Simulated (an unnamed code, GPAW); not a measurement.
# Energy-loss spectra of Ca3SiS (model structure) at finite momentum

Wanted: the plasmon energy of Ca3SiS (model structure) and how it moves with q. The structure is a model built here, which may or may not match a known phase. It was built so: All Ge replaced by Si and O replaced by S in the Pm-3m structure of Ca3GeO. The cell is first relaxed with the unnamed code.

Calculated with GPAW 26.7.0; DFT, PBE, plane-wave PAW (GPAW data sets), scalar-relativistic, RPA, finite momentum transfer.

## 1. The starting structure

It takes space group Pm-3m (No. 221, cubic). Conventional cell: a = 4.907 Å, b = 4.907 Å, c = 4.907 Å, α = 90.00°, β = 90.00°, γ = 90.00°. Ca has 2 S at 2.45 Å and 4 Si at 3.47 Å and 8 Ca at 3.47 Å nearest. S has 6 Ca at 2.45 Å nearest. Nearest to Si lie 12 Ca at 3.47 Å. All Ge replaced by Si and O replaced by S in the Pm-3m structure of Ca3GeO. Farther neighbours and most contacts between anions are not listed.

Coordinates:

```cif
data_structure
_symmetry_space_group_name_H-M 'P 1'
_symmetry_Int_Tables_number 1
_cell_length_a 4.9068
_cell_length_b 4.9068
_cell_length_c 4.9068
_cell_angle_alpha 90.000
_cell_angle_beta 90.000
_cell_angle_gamma 90.000
_cell_volume 118.14
loop_
_atom_site_label
_atom_site_type_symbol
_atom_site_fract_x
_atom_site_fract_y
_atom_site_fract_z
_atom_site_occupancy
Ca1 Ca 0.50000 0.00000 0.50000 1
Ca2 Ca 0.00000 0.50000 0.50000 1
Ca3 Ca 0.50000 0.50000 0.00000 1
S4 S 0.50000 0.50000 0.50000 1
Si5 Si 0.00000 0.00000 0.00000 1
```

## 2. Relaxation

The structure was built or cut out here, so it is relaxed before any spectrum is computed.

This step: DFT, PBE, plane-wave PAW, default files, scalar-relativistic, relaxation (unnamed code).

The input, input.yaml:

```yaml
crystal:
  lattice:
    - [4.90678992, 0.0, 0.0]
    - [0.0, 4.90678992, 0.0]
    - [0.0, 0.0, 4.90678992]
  atoms:
    - { symbol: Ca, position: [0.5, 0.0, 0.5] }
    - { symbol: Ca, position: [0.0, 0.5, 0.5] }
    - { symbol: Ca, position: [0.5, 0.5, 0.0] }
    - { symbol: S, position: [0.5, 0.5, 0.5] }
    - { symbol: Si, position: [0.0, 0.0, 0.0] }
kpoints:
  mp_grid: { grid: [5, 5, 5] }
scf:
  occupations: { method: fermi_dirac, width: 0.05 }
hamiltonian:
  xc: pbe
output:
  forces: true
  stress: true
  write_density: true
  write_potential: true
  elf: true
  volumetric_format: npy
relax:
  f_tol: 0.02
  max_steps: 50
  cell: {}
```

On the command line:

```
$ dft run input.yaml --threads 1 --pin off --max-ram 4096MiB --backend cpu --events-out ev --progress --plain --runs-dir out
```

Numbers of over 12 decimals in the logs are rounded to 6 here.

What it wrote:

```text
Engine: dft, x86_64-unknown-linux-gnu
Pseudopotentials: kind: paw
Pseudopotential: Ca, paw, valence charge 10, recommended cutoff 420 eV (normal), Ca.paw
Pseudopotential: S, paw, valence charge 6, recommended cutoff 420 eV (normal), S.paw
Pseudopotential: Si, paw, valence charge 4, recommended cutoff 420 eV (normal), Si.paw
Functional definition: PBE
  parameter kappa = 0.804
[...]
cell:  # Å, volume = 143.2017 Å³
    - [5.231779, 0, 0]
    - [0, 5.231779, 0.0]
    - [0, 0.0, 5.231779]
  atoms:
    - { symbol: Ca, position: [0.500000, 0, 0.500000] }
    - { symbol: Ca, position: [0, 0.500000, 0.500000] }
    - { symbol: Ca, position: [0.500000, 0.500000, 0] }
    - { symbol: S, position: [0.500000, 0.500000, 0.500000] }
    - { symbol: Si, position: [0, 0, 0] }
[key lines of the parts left out:]
SCF converged after 5 iterations
Free energy (F): -6992.562796 eV
Fermi energy:    6.655789 eV
P = ⅓ Tr σ = 0.0016 GPa (0.016 kbar)
```

Wall time 23 s (1 thread of Intel Xeon Platinum 8488C (Sapphire Rapids), shared host); peak memory 0.45 GiB.

The steps of the relaxation:

```csv
step,energy less that of the first step (eV),largest force component (eV/Å),pressure (GPa),volume (Å³)
1,0.0000,0.0000,11.70,118.14
2,-0.7275,0.0000,2.23,136.27
3,-0.7702,0.0000,0.52,141.38
4,-0.7729,0.0000,0.04,142.99
5*,-0.7757,0.0000,0.06,142.99
6,-0.7757,0.0000,0.00,143.20
7*,-0.7757,0.0000,0.00,143.20
```

Relaxation steps marked * repeat the geometry before them on a plane-wave basis chosen anew for their cell, so energy and pressure can jump there.

Forces are held to the 48 operations that the run works with; a distortion that breaks them can't arise in this run.

```csv
"conventional cell, symmetrised",before,after,change
a (Å),4.907,5.232,+6.6 %
b (Å),4.907,5.232,+6.6 %
c (Å),4.907,5.232,+6.6 %
volume (Å³/atom),23.63,28.64,+21.2 %
```

The relaxed structure:

```
Ca S Si
1.0
     5.23178    0.00000    0.00000
     0.00000    5.23178    0.00000
     0.00000    0.00000    5.23178
Ca S Si
3 1 1
Direct
  0.50000 0.00000 0.50000
  0.00000 0.50000 0.50000
  0.50000 0.50000 0.00000
  0.50000 0.50000 0.50000
  0.00000 0.00000 0.00000
```

The relaxation ends with a pressure of 0.00 GPa.

## 3. Ground state

First the ground state: is it a metal or has it a gap?

This step: DFT, PBE, plane-wave PAW (GPAW data sets), scalar-relativistic, ground state (GPAW 26.7.0).

The input, gs.py:

```python
from ase import Atoms
from ase.dft.bandgap import bandgap
from gpaw import GPAW, PW, FermiDirac

atoms = Atoms(['Ca', 'Ca', 'Ca', 'S', 'Si'],
              cell=[[5.231778931200, 0.000000000000, 0.000000000000],
                    [0.000000000000, 5.231778931200, 0.000000000000],
                    [0.000000000000, 0.000000000000, 5.231778931200]],
              scaled_positions=[[0.500000000000, 0.000000000000, 0.500000000000],
                                [1.000000000000, 0.500000000000, 0.500000000000],
                                [0.500000000000, 0.500000000000, 0.000000000000],
                                [0.500000000000, 0.500000000000, 0.500000000000],
                                [0.000000000000, 1.000000000000, 1.000000000000]],
              pbc=[True, True, True])
atoms.calc = GPAW(mode=PW(450), xc='PBE', kpts={'size': (5, 5, 5), 'gamma': True},
                  occupations=FermiDirac(0.05), maxiter=150, txt='gs.txt')
print('energy (eV)', atoms.get_potential_energy())
print('Fermi level (eV)', atoms.calc.get_fermi_level())
print('valence electrons', atoms.calc.get_number_of_electrons())
print('gap (eV)', bandgap(atoms.calc, output=None)[0])
print('direct gap (eV)', bandgap(atoms.calc, direct=True, output=None)[0])
atoms.calc.write('gs.gpw')
```

On the command line:

```
$ OMP_NUM_THREADS=1 python gs.py
```

What it wrote:

```text
__  _  _
 | _ |_)|_||  |
 |__||  | ||/\| - 26.7.0

Versions:
  Python: 3.12.14
  ASE:    3.29.0
  Numpy:  2.5.5
  Scipy:  1.18.1
  Libxc:  7.0.0

Input parameters:
  mode=PW(ecut=450.000000),
  kpts=MonkhorstPack(size=(5, 5, 5), gamma=True),
  maxiter=150,
  occupations=Occupations(name='fermi-dirac', width=0.05, fixmagmom=False),
  xc=XC(name='PBE')

Diagonalizing LCAO Hamiltonian
Converting LCAO to pw mode
[...]
|         12 |        -9.654 |     2.000 |
|         13 |        -1.745 |     2.000 |
[...]
|         21 |         5.113 |     0.410 |
|         22 |         5.462 |     0.000 |

Gap: 0.158 eV
Transition (v -> c):
  (s=0, k=0, n=19, [0.00, 0.00, 0.00]) -> (s=0, k=0, n=20, [0.00, 0.00, 0.00])
No difference between direct/indirect transitions

--- standard output ---
energy (eV) -19.641004
Fermi level (eV) 5.044838
valence electrons 40.0
gap (eV) 0.157796
direct gap (eV) 0.157796
[key lines of the parts left out:]
Converged in 13 steps
Free energy:     -19.641945
dipole moment: (-28.691723, -28.691723, -28.691723)  # |e|*Ang
```

Numbers from this step:

```
energy                 : -19.64 eV
Fermi energy           : 5.045 eV
gap on the k-mesh      : 0.1578 eV
direct gap on the mesh : 0.1578 eV
electrons              : 40
```

There is a gap, 0.16 eV on this mesh (points off the mesh can give less).

## 4. Bands for the response

The response needs many more empty bands than the density does.

This step: DFT, PBE, plane-wave PAW (GPAW data sets), scalar-relativistic, bands at fixed density (GPAW 26.7.0).

The input, nscf.py:

```python
from ase.dft.bandgap import bandgap
from gpaw import GPAW, FermiDirac

calc = GPAW('gs.gpw').fixed_density(kpts={'size': (6, 6, 6), 'gamma': True}, nbands=73, convergence={'bands': 67},
                                    occupations=FermiDirac(0.001), txt='nscf.txt')
print('gap (eV)', bandgap(calc, output=None)[0])
print('direct gap (eV)', bandgap(calc, direct=True, output=None)[0])
print('top band over the Fermi level (eV)', min(calc.get_eigenvalues(kpt=k)[66] for k in range(len(calc.get_ibz_k_points()))) - calc.get_fermi_level())
calc.write('full.gpw', mode='all')
```

On the command line:

```
$ OMP_NUM_THREADS=1 python nscf.py
```

What it wrote:

```text
Diagonalizing LCAO Hamiltonian
Converting LCAO to pw mode
convergence criteria:
- Maximum integral of absolute [eigenst]ate change: 4e-08 eV^2 / valence electron
maximum number of iterations: 150

SCF iterations
|iter     |      energy | eigst |  dens |
|iter:   1||             | +3.51 |       |
|iter:   2||             | +2.23 |       |
|iter:   3||             | +1.14 |       |
[...]
|iter:  16||             | -6.56 |       |
|iter:  17||             | -7.06 |       |
|iter:  18||             | -7.44c|       |
SCF steps: 18
  __  _  _
 | _ |_)|_||  |
 |__||  | ||/\| - 26.7.0

Versions:
  Python: 3.12.14
  ASE:    3.29.0
  Numpy:  2.5.5
  Scipy:  1.18.1
  Libxc:  7.0.0

Input parameters:
  mode=PW(ecut=450.000000),
  convergence={'bands': 67},
  gpts=array([27, 27, 27]),
  kpts=MonkhorstPack(size=(6, 6, 6), gamma=True),
  maxiter=150,
  nbands=73,
  occupations=Occupations(name='fermi-dirac', width=0.001, fixmagmom=False),
  parallel={},
  xc=XC(name='PBE')

--- standard output ---
gap (eV) 0.153473
direct gap (eV) 0.153473
top band over the Fermi level (eV) 17.051192
```

Read-outs, printed or worked out from the files:

* gap on the k-mesh: 0.1535 eV
* direct gap on the mesh: 0.1535 eV

## 5. Loss at finite momentum

The inverse dielectric function at finite momentum is what electrons and inelastic X-rays measure.

This step: DFT, PBE, plane-wave PAW (GPAW data sets), scalar-relativistic, RPA, finite momentum transfer (GPAW 26.7.0).

The input, eels.py:

```python
import numpy as np
from gpaw.response.df import DielectricFunction

df = DielectricFunction('full.gpw', frequencies={'type': 'nonlinear', 'domega0': 0.03, 'omega2': 8},
                        ecut=30,
                        eta=0.2,
                        nbands=67,
                        txt='df.txt')
for i, q_c in enumerate([[0.0000000000, 0.0000000000, 0.1666666667], [0.0000000000, 0.0000000000, 0.3333333333], [0.0000000000, 0.0000000000, 0.5000000000]]):
    df.get_eels_spectrum(xc='RPA', q_c=np.array(q_c), filename=f'eels_{i}.csv')
```

On the command line:

```
$ OMP_NUM_THREADS=1 python eels.py
```

What it wrote:

```text
Using integrator: PointIntegrator
NonLinearFrequencyDescriptor(from 0.000 to 61.014 eV, 490 points)
Nonperiodic BCs:  [False False False]
Using integrator: PointIntegrator
NonLinearFrequencyDescriptor(from 0.000 to 61.014 eV, 490 points)
Nonperiodic BCs:  [False False False]

Calculating chi0 body with:
    Ground state adapter containing:
    Number of spins: 1
    Number of kpoints: 216
    Number of irreducible kpoints: 20
    Number of completely occupied states: 20
    Number of partially occupied states: 20

    Linear response parametrization:
    q_c: [0.0, 0.0, 0.1666666667]
    Number of frequency points: 490
    Planewave cutoff: 30.0
    Number of bands: 67
    Number of planewaves: 57
    Broadening (eta): 0.2

Integrating chi0 body.

Symmetries of q_c:
    Direct symmetries (Uq -> q): 8
    Indirect symmetries (TUq -> q): 0
In total 8 allowed symmetries.

60 groups of equivalent kpoints. 72.222222% reduction.

Integral kind: spectral function
```

Read-outs, printed or worked out from the files:

| Item | Value |
| --- | --- |
| centre of weight of the strongest loss peak in the window | 12.39 eV |

The momentum lies along (0.00, 0.00, 1.00); shown as far as the bands summed reach, 17 eV; sum at mesh points, not converged in k. The loss function −Im 1/ε(q,E) by energy loss; read off at these points:

```csv
energy loss (eV),q = 0.20 Å⁻¹,q = 0.40 Å⁻¹,q = 0.60 Å⁻¹
0.00,0,0,0
0.50,0.0108,0.00569,0.00441
1.00,0.0289,0.0229,0.0182
1.50,0.0411,0.0397,0.0369
2.00,0.0666,0.0551,0.0648
2.50,0.0804,0.0715,0.0765
3.00,0.112,0.101,0.0978
3.50,0.141,0.133,0.126
4.00,0.190,0.162,0.143
4.50,0.245,0.189,0.152
5.00,0.238,0.222,0.177
5.50,0.310,0.273,0.247
6.00,0.458,0.423,0.393
6.50,0.523,0.520,0.426
7.00,0.509,0.449,0.427
7.50,0.425,0.487,0.451
8.00,0.412,0.479,0.486
8.50,0.498,0.525,0.504
9.00,0.549,0.587,0.544
9.50,0.732,0.758,0.644
10.00,0.853,0.761,0.833
10.50,0.869,0.744,0.737
11.00,0.928,0.903,0.873
11.50,1.26,1.43,1.15
12.00,2.00,1.60,1.08
12.34,2.37,1.60,1.31
12.50,2.23,1.72,1.45
12.59,2.08,1.78,1.42
13.00,1.55,1.30,1.07
13.50,1.19,1.25,1.21
14.00,1.06,1.12,0.906
14.50,0.929,0.885,0.819
15.00,0.669,0.672,0.626
15.50,0.624,0.644,0.648
16.00,0.495,0.545,0.641
16.50,0.429,0.487,0.574
```

The loss function −Im 1/ε(q,E) (q = 0.20 Å⁻¹) has its highest peak at 12.3 eV.

## 6. Outcome

* centre of weight of the strongest loss peak in the window (loss at finite momentum, q = 0.20 per Å): 12.4 eV

What this shows: At q = 0.20 Å⁻¹ the loss function has distinct maxima near 6.4 eV and 12.3 eV. Loss at finite momentum: the centre of weight of the main loss peak, taken over the points above half height, moves from 12.4 eV at q = 0.20 Å⁻¹ to 12.5 eV at 0.60 Å⁻¹. Heights and fine structure depend on the k-mesh and the broadening typed. The window ends at 17 eV, and stronger loss can lie above it. Excitons are missing, and the PBE gap shifts the onset of loss.

[Machine, clock and banner lines and Python warnings are left out of the logs.]

[Logs are printed without paths, hosts, clocks, repeated set-up lines and the standing remarks that a program may print on its own settings, such as how far it seeks lower states.]

[Hosts, paths, dates, database ids (printed as entryN), source tags and the programs' standing remarks are cut or masked in the printed files.]
